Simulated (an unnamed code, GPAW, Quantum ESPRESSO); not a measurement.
# Bands by layer and vacuum level of monolayer Sc2CCl2, part 5 of 7

Aim: the bands that angle-resolved photoemission would see on monolayer Sc2CCl2, and the vacuum level.

unnamed code, Quantum ESPRESSO 7.5 and GPAW 26.7.0; DFT, LDA, plane-wave PAW, default files, scalar-relativistic (the session's first sound run).

So far. Step 4 (Layer-resolved bands, DOS and potential): The largest force component on a free atom is 0.100 eV/Å. The relaxation held a dispersion term that this run leaves out, so the two needn't agree; the term doesn't enter the levels.

## 7. Projected DOS and spectra

Level of this step: DFT, LDA, plane waves, ultrasoft GBRV pseudopotentials, scalar-relativistic (Quantum ESPRESSO).

projwfc.x splits the states by atom and shell, which the spectra need, since each shell has its own cross section.

Contents of projwfc.in:

```
&projwfc
  prefix = 'pes'
  outdir = './tmp'
  filpdos = 'pes'
  ngauss = 0
  degauss = 0.00882
  DeltaE = 0.05
  Emin = -29.79
  Emax = 12.21
/
```

On the command line:

```sh
> OMP_NUM_THREADS=1 mpirun -n 8 projwfc.x -in projwfc.in > projwfc.out
```

The program printed:

```text
[banner, memory and clock lines left out]
Program PROJWFC v.7.5 starts

          URL

     ./tmp/pes.save/

     IMPORTANT: XC functional enforced from input :
     Exchange-correlation= PZ
                           (   1   1   0   0   0   0   0)
     Any further DFT definition will be discarded
     Please, verify this is what you really want

     Check: negative core charge=   -0.000002

     negative rho (up, down):  2.760E-02 0.000E+00

     Gaussian broadening (read from input): ngauss,degauss=   0    0.008820

     Calling projwave ....
     one sub-group per band group will be used

     linear algebra parallelized on   4 procs

  Problem Sizes
  natomwfc =           38
  nx       =           19
  nbnd     =           28
  nkstot   =           19
  npwx     =          776
  nkb      =           80

     Atomic states used for projection
     (read from pseudopotential files):

     state #   1: atom   1 (Cl ), wfc  1 (l=0 m= 1)
     state #   2: atom   1 (Cl ), wfc  2 (l=1 m= 1)
     state #   3: atom   1 (Cl ), wfc  2 (l=1 m= 2)
     state #   4: atom   1 (Cl ), wfc  2 (l=1 m= 3)
     state #   5: atom   2 (Sc ), wfc  1 (l=0 m= 1)
     state #   6: atom   2 (Sc ), wfc  2 (l=1 m= 1)
     state #   7: atom   2 (Sc ), wfc  2 (l=1 m= 2)
     state #   8: atom   2 (Sc ), wfc  2 (l=1 m= 3)
     state #   9: atom   2 (Sc ), wfc  3 (l=0 m= 1)
     state #  10: atom   2 (Sc ), wfc  4 (l=2 m= 1)
     state #  11: atom   2 (Sc ), wfc  4 (l=2 m= 2)
     state #  12: atom   2 (Sc ), wfc  4 (l=2 m= 3)
     state #  13: atom   2 (Sc ), wfc  4 (l=2 m= 4)
     state #  14: atom   2 (Sc ), wfc  4 (l=2 m= 5)
     state #  15: atom   2 (Sc ), wfc  5 (l=1 m= 1)
     state #  16: atom   2 (Sc ), wfc  5 (l=1 m= 2)
     state #  17: atom   2 (Sc ), wfc  5 (l=1 m= 3)
     state #  18: atom   3 (C  ), wfc  1 (l=0 m= 1)
     state #  19: atom   3 (C  ), wfc  2 (l=1 m= 1)
     state #  20: atom   3 (C  ), wfc  2 (l=1 m= 2)
     state #  21: atom   3 (C  ), wfc  2 (l=1 m= 3)
     state #  22: atom   4 (Sc ), wfc  1 (l=0 m= 1)
     state #  23: atom   4 (Sc ), wfc  2 (l=1 m= 1)
     state #  24: atom   4 (Sc ), wfc  2 (l=1 m= 2)
     state #  25: atom   4 (Sc ), wfc  2 (l=1 m= 3)
     state #  26: atom   4 (Sc ), wfc  3 (l=0 m= 1)
     state #  27: atom   4 (Sc ), wfc  4 (l=2 m= 1)
     state #  28: atom   4 (Sc ), wfc  4 (l=2 m= 2)
     state #  29: atom   4 (Sc ), wfc  4 (l=2 m= 3)
     state #  30: atom   4 (Sc ), wfc  4 (l=2 m= 4)
     state #  31: atom   4 (Sc ), wfc  4 (l=2 m= 5)
     state #  32: atom   4 (Sc ), wfc  5 (l=1 m= 1)
     state #  33: atom   4 (Sc ), wfc  5 (l=1 m= 2)
     state #  34: atom   4 (Sc ), wfc  5 (l=1 m= 3)
     state #  35: atom   5 (Cl ), wfc  1 (l=0 m= 1)
     state #  36: atom   5 (Cl ), wfc  2 (l=1 m= 1)
     state #  37: atom   5 (Cl ), wfc  2 (l=1 m= 2)
     state #  38: atom   5 (Cl ), wfc  2 (l=1 m= 3)

 k =   0.0000000000  0.0000000000  0.0000000000
==== e(   1) =   -47.70572 eV ====
     psi = 0.463*[#   5]+0.463*[#  22]+0.019*[#   9]+0.019*[#  26]+0.016*[#  15]
          +0.016*[#  32]+0.001*[#  18]+0.001*[#   2]+0.001*[#  36]
    |psi|^2 = 1.000
==== e(   2) =   -47.64108 eV ====
     psi = 0.452*[#   5]+0.452*[#  22]+0.029*[#  15]+0.029*[#  32]+0.018*[#  19]
          +0.004*[#   9]+0.004*[#  26]+0.004*[#  10]+0.004*[#  27]+0.002*[#   2]
          +0.002*[#  36]
    |psi|^2 = 1.000
==== e(   3) =   -26.88407 eV ====
     psi = 0.482*[#   6]+0.482*[#  23]+0.010*[#  15]+0.010*[#  32]+0.007*[#  18]
          +0.002*[#   1]+0.002*[#  35]+0.002*[#   2]+0.002*[#  36]
    |psi|^2 = 1.000
==== e(   4) =   -26.53440 eV ====
     psi = 0.489*[#   6]+0.489*[#  23]+0.006*[#   9]+0.006*[#  26]+0.003*[#   1]
          +0.003*[#  35]+0.001*[#   2]+0.001*[#  36]+0.001*[#  19]
    |psi|^2 = 1.000
==== e(   5) =   -26.50848 eV ====
     psi = 0.247*[#   7]+0.247*[#   8]+0.247*[#  24]+0.247*[#  25]+0.003*[#  16]
          +0.003*[#  17]+0.003*[#  33]+0.003*[#  34]
    |psi|^2 = 1.000
==== e(   6) =   -26.50848 eV ====
     psi = 0.247*[#   7]+0.247*[#   8]+0.247*[#  24]+0.247*[#  25]+0.003*[#  16]
          +0.003*[#  17]+0.003*[#  33]+0.003*[#  34]
    |psi|^2 = 1.000
==== e(   7) =   -26.45731 eV ====
     psi = 0.243*[#   7]+0.243*[#   8]+0.243*[#  24]+0.243*[#  25]+0.005*[#  16]
          +0.005*[#  17]+0.005*[#  33]+0.005*[#  34]+0.003*[#  20]+0.003*[#  21]

    |psi|^2 = 1.000
==== e(   8) =   -26.45731 eV ====
     psi = 0.243*[#   7]+0.243*[#   8]+0.243*[#  24]+0.243*[#  25]+0.005*[#  16]
          +0.005*[#  17]+0.005*[#  33]+0.005*[#  34]+0.003*[#  20]+0.003*[#  21]

    |psi|^2 = 1.000
==== e(   9) =   -15.78729 eV ====
     psi = 0.349*[#   1]+0.349*[#  35]+0.103*[#   9]+0.103*[#  26]+0.039*[#  15]
          +0.039*[#  32]+0.004*[#   6]+0.004*[#  23]+0.002*[#   5]+0.002*[#  22]
          +0.002*[#  18]+0.001*[#   2]+0.001*[#  36]
    |psi|^2 = 1.000
==== e(  10) =   -15.74266 eV ====
     psi = 0.328*[#   1]+0.328*[#  35]+0.122*[#  15]+0.122*[#  32]+0.039*[#   9]
          +0.039*[#  26]+0.006*[#   6]+0.006*[#  23]+0.004*[#   5]+0.004*[#  22]

    |psi|^2 = 1.000
==== e(  11) =    -8.90237 eV ====
     psi = 0.400*[#  18]+0.124*[#   9]+0.124*[#  26]+0.117*[#  15]+0.117*[#  32]
          +0.024*[#   5]+0.024*[#  22]+0.011*[#   1]+0.011*[#  35]+0.010*[#   6]
          +0.010*[#  23]+0.009*[#   2]+0.009*[#  36]+0.004*[#  10]+0.004*[#  27]

    |psi|^2 = 0.999
==== e(  12) =    -4.97121 eV ====
     psi = 0.316*[#   2]+0.316*[#  36]+0.105*[#  19]+0.079*[#  10]+0.079*[#  27]
          +0.033*[#   9]+0.033*[#  26]+0.010*[#   1]+0.010*[#  35]+0.007*[#   5]
          +0.007*[#  22]
    |psi|^2 = 0.997
==== e(  13) =    -3.95949 eV ====
     psi = 0.436*[#   2]+0.436*[#  36]+0.082*[#  18]+0.015*[#  10]+0.015*[#  27]
          +0.003*[#   6]+0.003*[#  23]+0.001*[#   5]+0.001*[#  22]+0.001*[#   1]
          +0.001*[#  35]
    |psi|^2 = 0.995
==== e(  14) =    -2.60064 eV ====
     psi = 0.183*[#   3]+0.183*[#   4]+0.183*[#  37]+0.183*[#  38]+0.036*[#  13]
          +0.036*[#  14]+0.036*[#  30]+0.036*[#  31]+0.029*[#  20]+0.029*[#  21]
          +0.015*[#  11]+0.015*[#  12]+0.015*[#  28]+0.015*[#  29]
    |psi|^2 = 0.996
==== e(  15) =    -2.60064 eV ====
     psi = 0.183*[#   3]+0.183*[#   4]+0.183*[#  37]+0.183*[#  38]+0.036*[#  13]
          +0.036*[#  14]+0.036*[#  30]+0.036*[#  31]+0.029*[#  20]+0.029*[#  21]
          +0.015*[#  11]+0.015*[#  12]+0.015*[#  28]+0.015*[#  29]
    |psi|^2 = 0.996
==== e(  16) =    -2.37016 eV ====
     psi = 0.221*[#   3]+0.221*[#   4]+0.221*[#  37]+0.221*[#  38]+0.019*[#  13]
          +0.019*[#  14]+0.019*[#  30]+0.019*[#  31]+0.009*[#  11]+0.009*[#  12]
          +0.009*[#  28]+0.009*[#  29]
    |psi|^2 = 0.996
[...]
+0.002*[#  37]+0.002*[#  38]
[...]
+0.002*[#  37]+0.002*[#  38]
[...]
+0.006*[#  32]
[...]
+0.004*[#  16]+0.004*[#  17]+0.004*[#  33]+0.004*[#  34]
[...]
+0.004*[#  16]+0.004*[#  17]+0.004*[#  33]+0.004*[#  34]
[...]
+0.027*[#  37]+0.027*[#  38]
[...]
+0.027*[#  37]+0.027*[#  38]
[...]
+0.001*[#  22]
[...]
k =   0.0000000000  0.0962250449  0.0000000000
[...]
+0.001*[#   8]+0.001*[#  24]+0.001*[#  25]
[...]
+0.001*[#   2]+0.001*[#  36]
[...]
+0.003*[#  17]+0.003*[#  33]+0.003*[#  34]
[...]
+0.002*[#   9]+0.002*[#  26]+0.002*[#  19]
[...]
+0.003*[#   9]+0.003*[#  26]+0.002*[#  20]+0.002*[#  21]
[...]
+0.003*[#  16]+0.003*[#  17]+0.003*[#  33]+0.003*[#  34]
[...]
+0.002*[#  12]+0.002*[#  28]+0.002*[#  29]
[...]
+0.001*[#   6]+0.001*[#  23]
[...]
+0.001*[#   1]+0.001*[#  35]
[...]
+0.003*[#  35]+0.002*[#   9]+0.002*[#  19]+0.002*[#  26]
[...]
+0.005*[#  35]+0.001*[#  20]+0.001*[#  21]
[...]
+0.001*[#  17]+0.001*[#  33]+0.001*[#  34]
[...]
+0.001*[#  34]
[...]
+0.001*[#  34]
[...]
+0.001*[#  33]+0.001*[#  34]
[...]
+0.003*[#  17]+0.003*[#  33]+0.003*[#  34]
[...]
+0.001*[#   2]+0.001*[#  36]+0.001*[#   9]+0.001*[#  26]
[...]
+0.005*[#  37]+0.005*[#  38]+0.002*[#  20]+0.002*[#  21]
[...]
+0.004*[#  35]+0.001*[#   9]+0.001*[#  26]
[...]
+0.002*[#  32]+0.002*[#  18]+0.001*[#   9]+0.001*[#  26]
[...]
+0.026*[#  37]+0.026*[#  38]
[...]
+0.002*[#   4]+0.002*[#  37]+0.002*[#  38]
[...]
+0.007*[#  28]+0.007*[#  29]+0.001*[#   5]+0.001*[#  22]
[...]
k =   0.0000000000  0.1924500897  0.0000000000
[...]
+0.001*[#   9]+0.001*[#  26]
[...]
+0.001*[#  36]
[...]
+0.001*[#  21]+0.001*[#  35]
[...]
+0.003*[#  34]+0.001*[#   9]+0.001*[#  26]
[...]
+0.002*[#  25]
[...]
+0.001*[#  13]+0.001*[#  14]+0.001*[#  30]+0.001*[#  31]
[...]
+0.001*[#  16]+0.001*[#  17]+0.001*[#  33]+0.001*[#  34]
[...]
+0.001*[#   5]+0.001*[#  22]
[...]
+0.002*[#  34]
[...]
+0.003*[#   5]+0.003*[#  22]
[...]
+0.001*[#  32]
[...]
+0.003*[#   1]+0.003*[#  35]
[...]
+0.001*[#  22]
[...]
+0.002*[#  18]
[...]
k =   0.0000000000  0.2886751346  0.0000000000
[...]
+0.001*[#  34]
[...]
+0.003*[#  34]
[...]
+0.001*[#  26]
[...]
k =   0.0000000000  0.3849001795  0.0000000000
[...]
k =   0.0000000000  0.4811252243  0.0000000000
[...]
k =   0.0000000000 -0.5773502692  0.0000000000
[...]
k =   0.0833333333  0.1443375673  0.0000000000
[...]
k =   0.0833333333  0.2405626122  0.0000000000
[...]
+0.001*[#  18]
[...]
+0.002*[#  32]
[...]
+0.004*[#  35]
[...]
+0.002*[#  33]+0.002*[#  34]+0.001*[#   5]+0.001*[#  22]
[...]
k =   0.0833333333  0.3367876570  0.0000000000
[...]
+0.010*[#  
[... cut ...]
17]
[...]
+0.001*[#  21]
[...]
+0.001*[#  25]
[...]
+0.010*[#   4]+0.010*[#  37]+0.010*[#  38]+0.005*[#  19]
[...]
+0.004*[#  15]+0.004*[#  32]+0.003*[#   9]+0.003*[#  26]
[...]
+0.001*[#  16]+0.001*[#  17]+0.001*[#  33]+0.001*[#  34]
[...]
+0.002*[#  26]
[...]
k =   0.0833333333  0.5292377467  0.0000000000
[...]
+0.002*[#  24]+0.002*[#  25]+0.001*[#  18]
[...]
+0.001*[#  37]+0.001*[#  38]
[...]
+0.003*[#   5]+0.003*[#  22]+0.002*[#  18]
[...]
+0.001*[#   1]
[...]
+0.002*[#  24]+0.002*[#  25]
[...]
+0.002*[#  24]+0.002*[#  25]+0.001*[#   9]+0.001*[#  26]
[...]
+0.002*[#  10]+0.002*[#  27]+0.001*[#  18]
[...]
+0.002*[#  20]+0.002*[#  21]+0.001*[#   9]+0.001*[#  26]
[...]
+0.002*[#  25]+0.001*[#  15]+0.001*[#  32]
[...]
+0.011*[#   4]+0.011*[#  37]+0.011*[#  38]
[...]
+0.001*[#  33]+0.001*[#  34]+0.001*[#  15]+0.001*[#  32]
[...]
+0.001*[#   9]+0.001*[#  26]
[...]
+0.002*[#   9]+0.002*[#  26]
[...]
+0.003*[#  33]+0.003*[#  34]+0.001*[#  15]+0.001*[#  32]
[...]
+0.001*[#   5]+0.001*[#  22]
[...]
k =   0.1666666667  0.2886751346  0.0000000000
[...]
+0.002*[#   9]+0.002*[#  26]
    |psi|^2 = 1.000
==== e(   2) =   -47.62809 eV ====
     psi = 0.461*[#   5]+0.461*[#  22]+0.011*[#   9]+0.011*[#  15]+0.011*[#  26]
          +0.011*[#  32]+0.008*[#  19]+0.005*[#  16]+0.005*[#  17]+0.005*[#  33]
          +0.005*[#  34]+0.001*[#   2]+0.001*[#  36]
    |psi|^2 = 1.000
==== e(   3) =   -26.81971 eV ====
     psi = 0.368*[#   6]+0.368*[#  23]+0.058*[#   7]+0.058*[#   8]+0.058*[#  24]
          +0.058*[#  25]+0.007*[#  18]+0.002*[#   9]+0.002*[#  26]+0.002*[#  15]
          +0.002*[#  20]+0.002*[#  21]+0.002*[#  32]
    |psi|^2 = 1.000
==== e(   4) =   -26.73686 eV ====
     psi = 0.194*[#   7]+0.194*[#   8]+0.194*[#  24]+0.194*[#  25]+0.097*[#   6]
          +0.097*[#  23]+0.004*[#  19]+0.004*[#  20]+0.004*[#  21]+0.002*[#   9]
          +0.002*[#  26]+0.002*[#   1]+0.002*[#   2]+0.002*[#  35]+0.002*[#  36]
          +0.002*[#  15]+0.002*[#  32]
    |psi|^2 = 1.000
==== e(   5) =   -26.65648 eV ====
     psi = 0.196*[#   7]+0.196*[#   8]+0.196*[#  24]+0.196*[#  25]+0.096*[#   6]
          +0.096*[#  23]+0.004*[#  20]+0.004*[#  21]+0.003*[#   9]+0.003*[#  26]
          +0.001*[#   1]+0.001*[#  18]+0.001*[#  35]
    |psi|^2 = 1.000
==== e(   6) =   -26.55535 eV ====
     psi = 0.233*[#   7]+0.233*[#   8]+0.233*[#  24]+0.233*[#  25]+0.024*[#   6]
          +0.024*[#  23]+0.002*[#  16]+0.002*[#  17]+0.002*[#  33]+0.002*[#  34]

    |psi|^2 = 1.000
==== e(   7) =   -26.51386 eV ====
     psi = 0.202*[#   7]+0.202*[#   8]+0.202*[#  24]+0.202*[#  25]+0.084*[#   6]
          +0.084*[#  23]+0.005*[#  19]+0.003*[#  16]+0.003*[#  17]+0.003*[#  33]
          +0.003*[#  34]
    |psi|^2 = 1.000
==== e(   8) =   -26.48836 eV ====
     psi = 0.308*[#   6]+0.308*[#  23]+0.090*[#   7]+0.090*[#   8]+0.090*[#  24]
          +0.090*[#  25]+0.002*[#  16]+0.002*[#  17]+0.002*[#  33]+0.002*[#  34]
          +0.002*[#  15]+0.002*[#  32]
    |psi|^2 = 1.000
==== e(   9) =   -15.35136 eV ====
     psi = 0.384*[#   1]+0.384*[#  35]+0.025*[#  16]+0.025*[#  17]+0.025*[#  33]
```

Numbers from this step:

* gap from the DOS mesh: 0.663 eV
* share of occupied states in no projected shell: 0.0018 of the occupied states in the window

[end of part 5 of 7]

[Logs are printed without paths, hosts, clocks, repeated set-up lines and the standing remarks that a program may print on its own settings, such as how far it seeks lower states.]

[Hosts, paths, dates, database ids (printed as entryN), source tags and the programs' standing remarks are cut or masked in the printed files.]

[Maps of the electrostatic potential energy from the unnamed code leave out the sawtooth potential of an applied field or a dipole correction, so their vacuum need not be flat; work functions include it.]
